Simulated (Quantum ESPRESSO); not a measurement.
# Angle-resolved view of monolayer H-MoS2, strain +3 %, part 4 of 5

Aim: the bands that angle-resolved photoemission would see on monolayer H-MoS2, strain +3 %, and the vacuum level.

Quantum ESPRESSO 7.5; DFT, PBEsol, plane waves, ultrasoft GBRV pseudopotentials, scalar-relativistic.

So far, gap on the k-mesh (eV): step 3 (relaxation) 0.944; step 4 (self-consistent run) 0.944.

### 6. Bands by layer

The bands are solved at chosen points on the fixed potential, and their plane-wave coefficients give each state's share by layer.

File bands.in:

```
&control
  calculation = 'bands'
  prefix = 'pes'
  outdir = './tmp'
  pseudo_dir = './pp'
  verbosity = 'high'
/
&system
  ibrav = 0
  nat = 3
  ntyp = 2
  ecutwfc = 40.0
  ecutrho = 200.0
  occupations = 'smearing'
  nbnd = 21
  smearing = 'fd'
  degauss = 0.00147
/
&electrons
  conv_thr = 1.8e-08
  mixing_beta = 0.3
  electron_maxstep = 120
  mixing_mode = 'local-TF'
  diago_full_acc = .true.
/
ATOMIC_SPECIES
S 32.0600 s_pbesol_v1.4.uspp.F.UPF
Mo 95.9500 mo_pbesol_v1.uspp.F.UPF
CELL_PARAMETERS angstrom
 3.264069800 0.000000000 0.000000000
 -1.632034900 2.826766050 0.000000000
 0.000000000 0.000000000 18.130295280
ATOMIC_POSITIONS crystal
S 0.666666670 0.333333330 0.583556310
Mo 0.333333330 0.666666670 0.500000000
S 0.666666670 0.333333330 0.416443690
K_POINTS crystal
48
 0.33333333 0.33333333 0.00000000 1
 0.31666667 0.31666667 0.00000000 1
 0.30000000 0.30000000 0.00000000 1
 0.28333333 0.28333333 0.00000000 1
 0.26666667 0.26666667 0.00000000 1
 0.25000000 0.25000000 0.00000000 1
 ! [... 40 more points ...]
 0.36666667 0.26666667 0.00000000 1
 0.35000000 0.30000000 0.00000000 1
```

Launch:

```bash
$ OMP_NUM_THREADS=1 mpirun -n 4 pw.x -nk 4 -in bands.in > bands.out
```

The log of the run:

```text
[banner, memory and clock lines left out]
Program PWSCF v.7.5 starts

          URL

     Atomic positions and unit cell read from directory:
     ./tmp/pes.save/

     Message from routine setup:
     using ibrav=0 with symmetry is DISCOURAGED, use correct ibrav instead

     G-vector sticks info

     bravais-lattice index     =            0
     lattice parameter (alat)  =       6.1682  a.u.
     unit-cell volume          =    1128.8878 (a.u.)^3
     number of atoms/cell      =            3
     number of atomic types    =            2
     number of electrons       =        26.00
     number of Kohn-Sham states=           21
     kinetic-energy cutoff     =      40.0000  Ry
     charge density cutoff     =     200.0000  Ry
     Exchange-correlation= SLA  PW   PSX  PSC
                           (   1   4  10   8   0   0   0)

     celldm(1)=   6.168198  celldm(2)=   0.000000  celldm(3)=   0.000000
     celldm(4)=   0.000000  celldm(5)=   0.000000  celldm(6)=   0.000000

     crystal axes: (cart. coord. in units of alat)
               a(1) = (   1.000000   0.000000   0.000000 )
               a(2) = (  -0.500000   0.866025   0.000000 )
               a(3) = (   0.000000   0.000000   5.554506 )

     reciprocal axes: (cart. coord. in units 2 pi/alat)
               b(1) = (  1.000000  0.577351 -0.000000 )
               b(2) = (  0.000000  1.154701  0.000000 )
               b(3) = (  0.000000 -0.000000  0.180034 )

     PseudoPot. # 1 for S  read from file:
     ./pp/s_pbesol_v1.4.uspp.F.UPF
     Pseudo is Ultrasoft + core correction, Zval =  6.0
     Generated by new atomic code, or converted to UPF format
     Using radial grid of  907 points,  6 beta functions with:
                l(1) =   0
                l(2) =   0
                l(3) =   1
                l(4) =   1
                l(5) =   2
                l(6) =   2
     Q(r) pseudized with  8 coefficients,  rinner =    1.300   1.300   1.300
                                                       1.300   1.300

     PseudoPot. # 2 for Mo read from file:
     ./pp/mo_pbesol_v1.uspp.F.UPF
     Pseudo is Ultrasoft + core correction, Zval = 14.0
     Generated by new atomic code, or converted to UPF format
     Using radial grid of  889 points,  6 beta functions with:
                l(1) =   0
                l(2) =   0
                l(3) =   1
                l(4) =   1
                l(5) =   2
                l(6) =   2
     Q(r) pseudized with  6 coefficients,  rinner =    1.000   1.000   1.000
                                                       1.000   1.000

     atomic species   valence    mass     pseudopotential
     S                 6.00    32.06000     S ( 1.00)
     Mo               14.00    95.95000     Mo( 1.00)

     12 Sym. Ops. (no inversion) found

                                    s                        frac. trans.

      isym =  1     identity

 cryst.   s( 1) = (     1          0          0      )
                  (     0          1          0      )
                  (     0          0          1      )

 cart.    s( 1) = (  1.0000000 -0.0000000  0.0000000 )
                  (  0.0000000  1.0000000  0.0000000 )
                  (  0.0000000  0.0000000  1.0000000 )

      isym =  2     180 deg rotation - cart. axis [0,1,0]

 cryst.   s( 2) = (    -1          0          0      )
                  (     1          1          0      )
                  (     0          0         -1      )

 cart.    s( 2) = ( -1.0000000 -0.0000000  0.0000000 )
                  (  0.0000000  1.0000000  0.0000000 )
                  (  0.0000000  0.0000000 -1.0000000 )

      isym =  3     120 deg rotation - cryst. axis [0,0,1]

 cryst.   s( 3) = (     0          1          0      )
                  (    -1         -1          0      )
                  (     0          0          1      )

 cart.    s( 3) = ( -0.5000000 -0.8660258  0.0000000 )
                  (  0.8660250 -0.5000000  0.0000000 )
                  (  0.0000000  0.0000000  1.0000000 )

      isym =  4     120 deg rotation - cryst. axis [0,0,-1]

 cryst.   s( 4) = (    -1         -1          0      )
                  (     1          0          0      )
                  (     0          0          1      )

 cart.    s( 4) = ( -0.5000000  0.8660258  0.0000000 )
                  ( -0.8660250 -0.5000000  0.0000000 )
                  (  0.0000000  0.0000000  1.0000000 )

      isym =  5     180 deg rotation - cryst. axis [1,-1,0]

 cryst.   s( 5) = (     0         -1          0      )
[...]
cart.    s( 5) = (  0.5000000 -0.8660258  0.0000000 )
[...]
isym =  6     180 deg rotation - cryst. axis [2,1,0]

 cryst.   s( 6) = (     1          1          0      )
[...]
cart.    s( 6) = (  0.5000000  0.8660258  0.0000000 )
[...]
isym =  7     inv. 180 deg rotation - cart. axis [0,0,1]

 cryst.   s( 7) = (     1          0          0      )
[...]
cart.    s( 7) = (  1.0000000 -0.0000000  0.0000000 )
[...]
isym =  8     inv. 180 deg rotation - cart. axis [1,0,0]

 cryst.   s( 8) = (    -1          0          0      )
[...]
cart.    s( 8) = ( -1.0000000 -0.0000000  0.0000000 )
[...]
isym =  9     inv.  60 deg rotation - cryst. axis [0,0,1]

 cryst.   s( 9) = (    -1         -1          0      )
[...]
cart.    s( 9) = ( -0.5000000  0.8660258  0.0000000 )
[...]
isym = 10     inv.  60 deg rotation - cryst. axis [0,0,-1]

 cryst.   s(10) = (     0          1          0      )
[...]
cart.    s(10) = ( -0.5000000 -0.8660258  0.0000000 )
[...]
isym = 11     inv. 180 deg rotation - cryst. axis [0,1,0]

 cryst.   s(11) = (     1          1          0      )
                  (     0         -1          0      )
                  (     0          0          1      )

 cart.    s(11) = (  0.5000000  0.8660258  0.0000000 )
                  (  0.8660250 -0.5000000  0.0000000 )
                  (  0.0000000  0.0000000  1.0000000 )

      isym = 12     inv. 180 deg rotation - cryst. axis [1,1,0]

 cryst.   s(12) = (     0         -1          0      )
                  (    -1          0          0      )
                  (     0          0          1      )

 cart.    s(12) = (  0.5000000 -0.8660258  0.0000000 )
                  ( -0.8660250 -0.5000000  0.0000000 )
                  (  0.0000000  0.0000000  1.0000000 )

   Cartesian axes

     site n.     atom                  positions (alat units)
         1        S      tau(   1) = (   0.5000000   0.2886750   3.2413670  )
[...]
k(   10) = (   0.1833333   0.3175428   0.0000000), wk =   0.0416667
        k(   11) = (   0.1666667   0.2886753   0.0000000), wk =   0.0416667
        k(   12) = (   0.1500000   0.2598077   0.0000000), wk =   0.0416667
        k(   13) = (   0.1333333   0.2309402   0.0000000), wk =   0.0416667
        k(   14) = (   0.1166667   0.2020727   0.0000000), wk =   0.0416667
        k(   15) = (   0.1000000   0.1732052   0.0000000), wk =   0.0416667
        k(   16) = (   0.0833333   0.1443376   0.0000000), wk =   0.0416667
[...]
cryst. coord.
[...]
k(   41) = (   0.4666667   0.0666667   0.0000000), wk =   0.0416667
        k(   42) = (   0.4500000   0.1000000   0.0000000), wk =   0.0416667
        k(   43) = (   0.4333333   0.1333333   0.0000000), wk =   0.0416667
        k(   44) = (   0.4166667   0.1666667   0.0000000), wk =   0.0416667
        k(   45) = (   0.4000000   0.2000000   0.0000000), wk =   0.0416667
        k(   46) = (   0.3833333   0.2333333   0.0000000), wk =   0.0416667
        k(   47) = (   0.3666667   0.2666667   0.0000000), wk =   0.0416667
        k(   48) = (   0.3500000   0.3000000   0.0000000), wk =   0.0416667

     Dense  grid:    53795 G-vectors     FFT dimensions: (  27,  27, 160)

     Smooth grid:    38681 G-vectors     FFT dimensions: (  25,  25, 144)

     Dynamical RAM for                 wfc:       1.55 MB

     Dynamical RAM for     wfc (w. buffer):       1.55 MB

     Dynamical RAM for           str. fact:       1.64 MB

     Dynamical RAM for           local pot:       0.00 MB

     Dynamical RAM for          nlocal pot:       3.97 MB

     Dynamical RAM for                qrad:       2.27 MB

     Dynamical RAM for          rho,v,vnew:       5.13 MB

     Dynamical RAM for           G-vectors:       3.37 MB

     Dynamical RAM for          h,s,v(r/c):       0.08 MB

     Dynamical RAM for          <psi|beta>:       0.02 MB

     Dynamical RAM for                 psi:       3.09 MB

     Dynamical RAM for                hpsi:       3.09 MB

     Dynamical RAM for                spsi:       3.09 MB

     Dynamical RAM for      wfcinit/wfcrot:       3.10 MB

     Dynamical RAM for           addusdens:      39.19 MB

     The potential is recalculated from file :
     ./tmp/pes.save/charge-density

     negative rho (up, down):  2.696E-03 0.000E+00
     Starting wfcs are   21 randomized atomic wfcs

     Band Structure Calculation
     Davidson diagonalization with overlap

     Computing kpt #:     1  of    12 on this pool

     Computing kpt #:     2  of    12 on this pool

     Computing kpt #:     3  of    12 on this pool

     Computing kpt #:     4  of    12 on this pool

     Computing kpt #:     5  of    12 on this pool

     Computing kpt #:     6  of    12 on this pool

     Computing kpt #:     7  of    12 on this pool

     Computing kpt #:     8  of    12 on this pool

     Computing kpt #:     9  of    12 on this pool

     Computing kpt #:    10  of    12 on this pool

     Computing kpt #:    11  of    12 on this pool

     Computing kpt #:    12  of    12 on this pool

     ethr =  6.92E-11,  avg # of iterations = 55.2

     End of band structure calculation

          k = 0.3333 0.5774 0.0000 (  4830 PWs)   bands (ev):

   -61.6679 -35.9238 -35.8842 -35.7508 -12.9077 -12.6422  -6.1127  -5.2945
    -4.8362  -4.4087  -3.5555  -2.7203  -0.9545   0.4320   2.4173   2.5650
     3.7303   6.1337   6.8175   8.6489   9.3916

          k = 0.3167 0.5485 0.0000 (  4828 PWs)   bands (ev):

   -61.6680 -35.9278 -35.8786 -35.7511 -12.9163 -12.6463  -6.0949  -5.3839
    -4.7496  -4.3840  -3.5802  -2.6937  -0.9872   0.4755   2.4208   2.5255
     3.7192   6.1340   6.8679   8.6014   9.3058

          k = 0.3000 0.5196 0.0000 (  4830 PWs)   bands (ev):

   -61.6684 -35.9348 -35.8665 -35.7519 -12.9440 -12.6589  -6.0404  -5.5429
    -4.6007  -4.3092  -3.6454  -2.6195  -1.0776   0.5964   2.4083   2.4221
     3.6929   6.1724   6.9803   8.4611   9.0593

          k = 0.2833 0.4907 0.0000 (  4824 PWs)   bands (ev):

   -61.6691 -35.9401 -35.8523 -35.7533 -12.9928 -12.6803  -5.9487  -5.6880
    -4.5015  -4.1593  -3.7313  -2.5138  -1.2018   0.7659   2.2276   2.4073
     3.6626   6.2691   7.1196   8.2513   8.7106

          k = 0.2667 0.4619 0.0000 (  4816 PWs)   bands (ev):

   -61.6700 -35.9421 -35.8374 -35.7554 -13.0636 -12.7101  -5.8208  -5.7980
    -4.4607  -3.9545  -3.8201  -2.3915  -1.3346   0.9528   2.0078   2.3654
     3.6365   6.4111   7.2638   7.9969   8.3360

          k = 0.2500 0.4330 0.0000 (  4812 PWs)   bands (ev):

   -61.6713 -35.9401 -35.8223 -35.7582 -13.1558 -12.7476  -5.8673  -5.6585
    -4.4547  -3.8996  -3.7343  -2.2634  -1.4576   1.1316   1.7767   2.2928
     3.6147   6.5698   7.3640   7.7117   8.0108

          k = 0.2333 0.4041 0.0000 (  4828 PWs)   bands (ev):

   -61.6729 -35.9339 -35.8076 -35.7616 -13.2676 -12.7917  -5.8963  -5.4651
    -4.4763  -3.9615  -3.5187  -2.1369  -1.5589   1.2843   1.5603   2.1934
     3.5894   6.6900   7.3272   7.4067   7.8131

          k = 0.2167 0.3753 0.0000 (  4818 PWs)   bands (ev):

   -61.6748 -35.9235 -35.7933 -35.7656 -13.3958 -12.8409  -5.8892  -5.2446
    -4.5224  -4.0001  -3.3215  -2.0174  -1.6307   1.3705   1.4114   2.0759
     3.5481   6.6456   7.0937   7.2617   7.6807

          k = 0.2000 0.3464 0.0000 (  4812 PWs)   bands (ev):

[...]
3.4795   6.4136   6.7836   7.1989   7.6523

          k = 0.1833 0.3175 0.0000 (  4820 PWs)   bands (ev):

[...]
3.3765   6.1246   6.4844   7.0056   7.7950

          k = 0.1667 0.2887 0.0000 (  4816 PWs)   bands (ev):

[...]
3.2382   5.8356   6.2012   6.7701   7.9564

          k = 0.1500 0.2598 0.0000 (  4812 PWs)   bands (ev):

[...]
3.0690   5.5632   5.9376   6.5339   7.8192

          k = 0.1333 0.2309 0.0000 (  4806 PWs)   bands (ev):

[...]
2.8771   5.3135   5.6963   6.3077   7.4861

          k = 0.1167 0.2021 0.0000 (  4794 PWs)   bands (ev):

[...]
2.6728   5.0890   5.4793   6.0937   7.0417

          k = 0.1000 0.1732 0.0000 (  4797 PWs)   bands (ev):

[...]
2.4672   4.8910   5.2882   5.8879   6.6078

          k = 0.0833 0.1443 0.0000 (  4799 PWs)   bands (ev):

[...]
2.2716   4.7197   5.1243   5.6769   6.2239

[...]
k = 0.4667 0.3464 0.0000 (  4844 PWs)   bands (ev):

[...]
3.3165   5.2949   7.2715   7.5335   8.1138

          k = 0.4500 0.3753 0.0000 (  4834 PWs)   bands (ev):

[...]
3.2587   5.3966   7.5757   7.7436   8.1598

          k = 0.4333 0.4041 0.0000 (  4834 PWs)   bands (ev):

[...]
3.3041   5.5184   7.9286   8.0079   8.2449

          k = 0.4167 0.4330 0.0000 (  4816 PWs)   bands (ev):

[...]
3.4000   5.6502   8.1350   8.1859   8.3763

          k = 0.4000 0.4619 0.0000 (  4816 PWs)   bands (ev):

   -61.6692 -35.9605 -35.8296 -35.7536 -12.9976 -12.6897  -5.9220  -5.8757
    -4.7177  -3.8048  -3.5794  -2.5054  -1.2041   0.8379   2.1373   2.6085
     3.5051   5.7851   7.7733   8.3085   8.6382

          k = 0.3833 0.4907 0.0000 (  4834 PWs)   bands (ev):

   -61.6687 -35.9497 -35.8473 -35.7525 -12.9639 -12.6714  -5.9718  -5.7470
    -4.6973  -3.9086  -3.7197  -2.5689  -1.1309   0.7028   2.2948   2.5153
     3.6002   5.9163   7.4070   8.4158   8.9074

          k = 0.3667 0.5196 0.0000 (  4834 PWs)   bands (ev):

   -61.6683 -35.9385 -35.8642 -35.7516 -12.9352 -12.6562  -6.0472  -5.5616
    -4.7009  -4.1919  -3.6400  -2.6382  -1.0513   0.5726   2.4320   2.4551
     3.6730   6.0323   7.0971   8.5217   9.1418

          k = 0.3500 0.5485 0.0000 (  4822 PWs)   bands (ev):

   -61.6680 -35.9285 -35.8781 -35.7510 -12.9152 -12.6459  -6.0957  -5.3860
    -4.7656  -4.3662  -3.5793  -2.6963  -0.9833   0.4719   2.4250   2.5288
     3.7166   6.1114   6.8873   8.6105   9.3189

     XML data file, pseudopotentials, collected wavefunctions

                                        0.00s GPU  (     756 calls)
```

Run time: 20 s. Hardware: 4 MPI ranks of Arm Neoverse V1, shared host; 80 s of CPU time.

A(k,E), total over k along the path and E. Zero: valence-band maximum.

Ten even steps from '_' (0.02 eV⁻¹) to '@' (5.01 eV⁻¹), each cell a mean:
```
____________::--__________________..----::::------==::______
**++--::________--::__......__..--::..::--..________::==****
__..--------......++@@@@@@@@@@##::::--..__________..--::____
______--++++**%%%%##==--==--==**%%##**++==--------::________
____::::..::::..______________________::::------------::____
--::__________________________________________________..::--
____________________________________________________________
__________________..::--------..____________________________
----..________..--::__________..--::________________..::----
____::------++++--::..________....::--::::--------::..______
______::----..____..::--::----::::----==--------::__________
::----..____________..==##++::______..--====----==++------::
..______..--------==++::..::========::____________..::____..
----::--::__..--****====++====**==----::____________..==----
..::++==------==::::--::::::----::--....------------------..
====------==++----..__________..----====::::::....::::::--==
--..____::::..______________________..::====----::::......--
::------::..::::..________________....____..::::----::::--::
----------::....::--::::..::::--::::::----..______::==++----
______________________......______________..::::::..________
____________________________________________________________
____________________________________________________________
```
Columns: k along the path (Å⁻¹) from 0 to 3.04; rows upwards: E (eV) from -7.23 to 3.71.

A(k,E), top over k along the path and E. Zero: valence-band maximum.

Ten even steps from '0' (0.00 eV⁻¹) to '9' (1.49 eV⁻¹), each cell a mean:
```
000000220000000001232222232000
432100002101110122012100001344
001122101489999621210000001000
000122467643333576532110000000
000001110000000000011100000000
000000000000000000000000000000
000000000000000000000000000000
000000000122222100000000000000
110000002100000121000000000111
000112443200000111211111110000
000233100123233223333333200000
233100000013531000124433453332
100012221231013232100000012001
432320024422222332210000001434
125433331111011112112222223331
443333421000000012442211111234
310012100000000000124432211113
232321110000000001100123332132
223221111221112221122100013422
000000000001110000000122210000
000000000000000000000000000000
000000000000000000000000000000
```
Columns: k along the path (Å⁻¹) from 0 to 3.04; rows upwards: E (eV) from -7.23 to 3.71.

[end of part 4 of 5]

[Logs are printed without paths, hosts, clocks, repeated set-up lines and the standing remarks that a program may print on its own settings, such as how far it seeks lower states.]

[Hosts, paths, dates, database ids (printed as entryN), source tags and the programs' standing remarks are cut or masked in the printed files.]

[Maps of the electrostatic potential energy from the unnamed code leave out the sawtooth potential of an applied field or a dipole correction, so their vacuum need not be flat; work functions include it.]
